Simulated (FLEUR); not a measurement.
# GaFe3: energy against a fixed spin moment, part 2 of 2

How stiff is the moment of GaFe3, and are there other minima?

FLEUR MaX-R8.1; PBE; all-electron FLAPW, Dirac cores, scalar-relativistic bands.

So far, magnetization (μB): step 2 (the free run) 7.03.

### Step 4. Moment fixed at 7.117 μB

Two Fermi energies hold the total moment; the run starts from the free run's density.

Input file inp.xml:

```
<?xml version="1.0" encoding="UTF-8" standalone="no"?>
<fleurInput fleurInputVersion="0.39">
   <comment>
      GaFe3
   </comment>
   <calculationSetup>
      <cutoffs Kmax="3.6" Gmax="10.8" GmaxXC="10.8" numbands="0"/>
      <scfLoop itmax="90" minDistance="0.00002" maxIterBroyd="15" imix="Anderson" alpha="0.05" precondParam="0.0" spinf="2.0" sdNocoIR="T"/>
      <coreElectrons ctail="T" frcor="F" kcrel="0" coretail_lmax="0"/>
      <xcFunctional name="pbe" relativisticCorrections="F"/>
      <magnetism jspins="2" fixed_moment="7.117"/>
      <soc l_soc="F" theta="0.0" phi="0.0" spav="F"/>
      <expertModes spex="0" secvar="F"/>
      <geometryOptimization l_f="F" forcealpha="1.0" forcemix="BFGS" epsdisp="0.00001" epsforce="0.00001"/>
      <ldaU l_linMix="F" mixParam="0.05" spinf="1.0"/>
   </calculationSetup>
   <cell>
      <bzIntegration valenceElectrons="61.0" mode="hist" fermiSmearingEnergy="0.00183747">
         <kPointListSelection listName="default-1"/>
         <xi:include xmlns:xi="http://www.w3.org/2001/XInclude" href="kpts.xml"> </xi:include>
      </bzIntegration>
      <xi:include xmlns:xi="http://www.w3.org/2001/XInclude" href="sym.xml"> </xi:include>
      <bulkLattice scale="1.0">
         <bravaisMatrix>
            <row-1>    6.9938763871446001     0.0000000000000000     0.0000000000000000</row-1>
            <row-2>    0.0000000000000000     6.9938763871446001     0.0000000000000000</row-2>
            <row-3>    0.0000000000000000     0.0000000000000000     6.9938763871446001</row-3>
         </bravaisMatrix>
      </bulkLattice>
   </cell>
   <atomSpecies>
      <species name="Gallium (Ga)" element="Ga" atomicNumber="31">
         <mtSphere radius="2.41" gridPoints="797" logIncrement="0.016"/>
         <atomicCutoffs lmax="10" lnonsphr="8"/>
         <electronConfig flipSpins="F">
            <coreConfig>(1s1/2) (2s1/2) (2p1/2) (2p3/2) (3s1/2) (3p1/2) (3p3/2)</coreConfig>
            <valenceConfig>(4s1/2) (3d3/2) (3d5/2) (4p1/2) (4p3/2)</valenceConfig>
            <stateOccupation state="(4p1/2)" spinUp="0.166667" spinDown="0.166667"/>
            <stateOccupation state="(4p3/2)" spinUp="0.333333" spinDown="0.333333"/>
         </electronConfig>
         <energyParameters s="4" p="4" d="3" f="4"/>
      </species>
      <species name="Iron (Fe) 2.800" element="Fe" atomicNumber="26">
         <mtSphere radius="2.41" gridPoints="797" logIncrement="0.015"/>
         <atomicCutoffs lmax="10" lnonsphr="8"/>
         <electronConfig flipSpins="F">
            <coreConfig>(1s1/2) (2s1/2) (2p1/2) (2p3/2)</coreConfig>
            <valenceConfig>(3s1/2) (3p1/2) (3p3/2) (4s1/2) (3d3/2) (3d5/2)</valenceConfig>
            <stateOccupation state="(3d3/2)" spinUp="1.4" spinDown="1.0"/>
            <stateOccupation state="(3d5/2)" spinUp="3.0" spinDown="0.6"/>
         </electronConfig>
         <energyParameters s="4" p="4" d="3" f="4"/>
         <lo type="SCLO" l="0" n="3" eDeriv="0"/>
         <lo type="SCLO" l="1" n="3" eDeriv="0"/>
      </species>
   </atomSpecies>
   <atomGroups>
      <atomGroup species="Gallium (Ga)">
         <relPos label="                   1">.0000000000 .0000000000 .0000000000</relPos>
         <force calculate="T" relaxXYZ="TTT"/>
      </atomGroup>
      <atomGroup species="Iron (Fe) 2.800">
         <relPos label="                   2">.0000000000 1.000/2.000 1.000/2.000</relPos>
         <relPos label="                   3">1.000/2.000 .0000000000 1.000/2.000</relPos>
         <relPos label="                   4">1.000/2.000 1.000/2.000 .0000000000</relPos>
         <force calculate="T" relaxXYZ="TTT"/>
      </atomGroup>
   </atomGroups>
   <output dos="F" band="F" slice="F">
      <bandDOS minEnergy="-.5*Htr" maxEnergy="0.5*Htr" sigma="0.015" storeEVData="T"/>
      <plotting iplot="0" polar="F">
         <plot TwoD="T" vec1="  1.0  0.0  0.0" vec2="  0.0  1.0  0.0" vec3="  0.0  0.0  1.0" zero="  0.0  0.0  0.0" file="plot"/>
      </plotting>
      <moessbauerParams electricFieldGradient="F" isomerShift="F" coreHyperfine="F" valenceHyperfine="F"/>
   </output>
</fleurInput>
```

Started as:

```sh
$ OMP_NUM_THREADS=1 mpirun -n 4 fleur_MPI > fleur.log
```

The log of the run:

```text
[banner, memory and clock lines left out]
Welcome to FLEUR        (www.flapw.de)
      MaX-Release 8.1          (www.max-centre.eu)

 ========== k-point set info ==========
 Selected k-point list: default-1
 k-point list type: mesh
 0 x 0 x 0
 Number of k points: 36

 [... set-up left out ...]
 Iteration:     1   Distance:       0.64091719 me/bohr^3
 Iteration:     2   Distance:       0.61242845 me/bohr^3
 Iteration:     3   Distance:       0.15057145 me/bohr^3
 Iteration:     4   Distance:       0.02833874 me/bohr^3
 Iteration:     5   Distance:       0.01566476 me/bohr^3
 Iteration:     6   Distance:       0.01294439 me/bohr^3
 Iteration:     7   Distance:       0.00425353 me/bohr^3
 Iteration:     8   Distance:       0.00106971 me/bohr^3
 Iteration:     9   Distance:       0.00109260 me/bohr^3
 Iteration:    10   Distance:       0.00047009 me/bohr^3
 Iteration:    11   Distance:       0.00011180 me/bohr^3
 Iteration:    12   Distance:       0.00009503 me/bohr^3
 Iteration:    13   Distance:       0.00001506 me/bohr^3

 ********************************************************************
 Run finished successfully
 Stop message:
   all done
 ********************************************************************

--- out.xml (last complete iteration) ---
<iteration numberForCurrentRun="   13" overallNumber="   34">
         [... left out ...]
         <bandgap value="0.0800282673" units="eV"/>
         <sumValenceSingleParticleEnergies value="-20.7746339238" units="Htr"/>
         <bandgap value="0.0184755848" units="eV"/>
         <sumValenceSingleParticleEnergies value="-41.8604177277" units="Htr"/>
         <FermiEnergy value="0.3327371865" units="Htr"/>
         <FixedTotalMoment fermiEnergyUp="0.3368884215" fermiEnergyDown="0.3327371865" units="Htr"/>
         [... left out ...]
         <magneticMomentsInMTSpheres units="muBohr">
            <globalMagMoment atomType="1" vec="0.00000   0.00000  -0.13895"/>
            <globalMagMoment atomType="2" vec="0.00000   0.00000   2.46205"/>
         </magneticMomentsInMTSpheres>
         [... left out ...]
         <totalEnergy value="    -5762.5486511810" units="Htr">
            <sumOfEigenvalues value="    -3319.9187247970">
               <coreElectrons value="-3278.0583070694"/>
               <valenceElectrons value="-41.8604177277"/>
            </sumOfEigenvalues>
         [... left out ...]
            <freeEnergy value="-5762.5491800182"/>
            <extrapolationTo0K value="-5762.5489155996"/>
         </totalEnergy>
         <densityConvergence units="me/bohr^3">
            <chargeDensity spin="1" distance="0.0000057685"/>
            <chargeDensity spin="2" distance="0.0000118353"/>
            <overallChargeDensity distance="0.0000109464"/>
            <spinDensity distance="0.0000150623"/>
         </densityConvergence>
      </iteration>
```

The job ended after 40 s (4 MPI ranks of Intel Xeon Platinum 8259CL at 2.50GHz (Skylake/Cascade Lake), shared host; peak memory 0.28 GiB; 2.6 min of CPU time).

Numbers from this step:

```
magnetization : 7.117 μB
```

Its energy lies +2.3 meV a cell from the free run's.

### Step 5. Moment fixed at 5.931 μB

Changes to inp.xml since step 4:

```diff
@@ -10,3 +10,3 @@
       <xcFunctional name="pbe" relativisticCorrections="F"/>
-      <magnetism jspins="2" fixed_moment="7.117"/>
+      <magnetism jspins="2" fixed_moment="5.931"/>
       <soc l_soc="F" theta="0.0" phi="0.0" spav="F"/>
```

The log of the run:

```text
[banner, memory and clock lines left out]
Welcome to FLEUR        (www.flapw.de)
      MaX-Release 8.1          (www.max-centre.eu)

 ========== k-point set info ==========
 Selected k-point list: default-1
 k-point list type: mesh
 0 x 0 x 0
 Number of k points: 36

 [... set-up left out ...]
 Iteration:     1   Distance:       9.56273688 me/bohr^3
 Iteration:     2   Distance:       9.13740032 me/bohr^3
 Iteration:     3   Distance:       1.50115495 me/bohr^3
 Iteration:     4   Distance:       0.91463216 me/bohr^3
 Iteration:     5   Distance:       0.66244142 me/bohr^3
[...]
<sumOfEigenvalues value="    -3320.1230134949">
               <coreElectrons value="-3278.2090035841"/>
               <valenceElectrons value="-41.9140099109"/>
            </sumOfEigenvalues>
         [... left out ...]
            <freeEnergy value="-5762.5417519613"/>
            <extrapolationTo0K value="-5762.5411247508"/>
         </totalEnergy>
         <densityConvergence units="me/bohr^3">
            <chargeDensity spin="1" distance="0.0000081142"/>
            <chargeDensity spin="2" distance="0.0000129194"/>
            <overallChargeDensity distance="0.0000188243"/>
            <spinDensity distance="0.0000105428"/>
         </densityConvergence>
      </iteration>
```

Wall time 40 s (4 MPI ranks); peak memory 0.27 GiB.

This step gave:

| Quantity | Value |
| --- | --- |
| magnetization | 5.931 μB |

Its energy lies +204.4 meV a cell from the free run's.

### Step 6. Moment fixed at 8.304 μB

Changes to inp.xml since step 5:

```diff
@@ -10,3 +10,3 @@
       <xcFunctional name="pbe" relativisticCorrections="F"/>
-      <magnetism jspins="2" fixed_moment="5.931"/>
+      <magnetism jspins="2" fixed_moment="8.304"/>
       <soc l_soc="F" theta="0.0" phi="0.0" spav="F"/>
```

The log of the run:

```text
[banner, memory and clock lines left out]
Welcome to FLEUR        (www.flapw.de)
      MaX-Release 8.1          (www.max-centre.eu)

 ========== k-point set info ==========
 Selected k-point list: default-1
 k-point list type: mesh
 0 x 0 x 0
 Number of k points: 36

 [... set-up left out ...]
 Iteration:     1   Distance:       9.39158415 me/bohr^3
 Iteration:     2   Distance:       8.95920742 me/bohr^3
 Iteration:     3   Distance:       1.05996009 me/bohr^3
 Iteration:     4   Distance:       0.33144277 me/bohr^3
 Iteration:     5   Distance:       0.26976618 me/bohr^3
[...]
<sumOfEigenvalues value="    -3319.7754680391">
               <coreElectrons value="-3277.9286096681"/>
               <valenceElectrons value="-41.8468583710"/>
            </sumOfEigenvalues>
         [... left out ...]
            <freeEnergy value="-5762.5342954002"/>
            <extrapolationTo0K value="-5762.5336806964"/>
         </totalEnergy>
         <densityConvergence units="me/bohr^3">
            <chargeDensity spin="1" distance="0.0000075205"/>
            <chargeDensity spin="2" distance="0.0000094327"/>
            <overallChargeDensity distance="0.0000110317"/>
            <spinDensity distance="0.0000130141"/>
         </densityConvergence>
      </iteration>
```

Wall time 33 s (4 MPI ranks); peak memory 0.26 GiB.

Numbers from this step:

| Item | Value |
| --- | --- |
| magnetization | 8.304 μB |

Its energy lies +407.3 meV a cell from the free run's.

### Step 7. The curve

The other moments were run in the same way.

Energy over the lowest against total spin moment:

| total spin moment (μB a cell) | energy over the lowest (meV a cell) |
| --- | --- |
| 0.00 | 1788 |
| 1.19 | 1666 |
| 2.37 | 1345 |
| 3.56 | 953 |
| 4.75 | 560 |
| 5.93 | 204 |
| 7.03 | 0 |
| 7.12 | 2.26 |
| 8.30 | 407 |
| 9.49 | 1237 |

The moment, largest sphere moment by total spin moment:

| total spin moment (μB a cell) | moment, largest sphere moment (μB) |
| --- | --- |
| 0.00 | 0 |
| 1.19 | 0.437 |
| 2.37 | 0.855 |
| 3.56 | 1.27 |
| 4.75 | 1.67 |
| 5.93 | 2.07 |
| 7.03 | 2.44 |
| 7.12 | 2.46 |
| 8.30 | 2.79 |
| 9.49 | 3.10 |

### Step 8. Results

```
moment of the free run     : 7.03 μB a cell
moment of the lowest point : 7.03 μB a cell
energy of the spinless run : 1788 meV a cell over the lowest
```

What this shows: The lowest point lies 1788 meV a cell under the spinless run, in free energy at a smearing of 0.05 eV. The point at zero is the spinless run. Opposed orders, which also have no total moment, were not run.

[Logs and program files are shortened in this print: banners, set-up blocks, solver, clock and traceback lines can be left out without a mark of their own.]

[Logs are printed without paths, hosts, clocks, repeated set-up lines and the standing remarks that a program may print on its own settings, such as how far it seeks lower states.]

[Hosts, paths, dates, database ids (printed as entryN), source tags and the programs' standing remarks are cut or masked in the printed files.]

[Where a cell is said to come from a database of computed structures, the database is the Materials Project.]
